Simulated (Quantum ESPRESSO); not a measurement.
Entries from a set of simulations; values are calculated unless marked as measured.

```
Canted and collinear textures of CrTe
1.0
     3.98100    0.00000    0.00000
    -1.99050    3.44765    0.00000
     0.00000    0.00000    6.21100
Cr Te
2 2
Direct
  0.00000 0.00000 0.00000
  0.00000 0.00000 0.50000
  0.33333 0.66667 0.25000
  0.66667 0.33333 0.75000
# method: LDA with U = 3.5 eV on Cr d (ortho-atomic projectors); plane waves with GBRV 1.5 LDA potentials, no spin-orbit coupling (and 1 further level or step)
# program: Quantum ESPRESSO 7.5
# settings of one run: GBRV 1.5 LDA, potential files Cr: cr_lda_v1.5.uspp.F.UPF, Te: te_lda_v1.uspp.F.UPF, cutoff 462.59 eV, 4×4×2 k-mesh, 56 bands, fermi-dirac occupations, smearing width 0.1 eV, SCF threshold 4.00e-8, symmetry off, Hubbard form dudarev, Hubbard projectors ortho-atomic, starting moments 3 3 0 0 μB
# cost: 5 runs, 13 min in all on 4 MPI ranks of Arm Neoverse V1, shared host (the runs of this entry)
# notes: Without spin–orbit coupling only the angles between moments matter. The cell holds only so many moments, so longer spirals cannot form in it.
# lowest start: collinear parallel, random 1 and random 2
# its final state: ferromagnetic
# its moments: 3.83 μB
# its net moment: 8.00 μB a cell
```

[Logs and program files are shortened in this print: banners, set-up blocks, solver, clock and traceback lines can be left out without a mark of their own.]

[Logs are printed without paths, hosts, clocks, repeated set-up lines and the standing remarks that a program may print on its own settings, such as how far it seeks lower states.]

[Hosts, paths, dates, database ids (printed as entryN), source tags and the programs' standing remarks are cut or masked in the printed files.]

[Where a cell is said to come from a database of computed structures, the database is the Materials Project.]
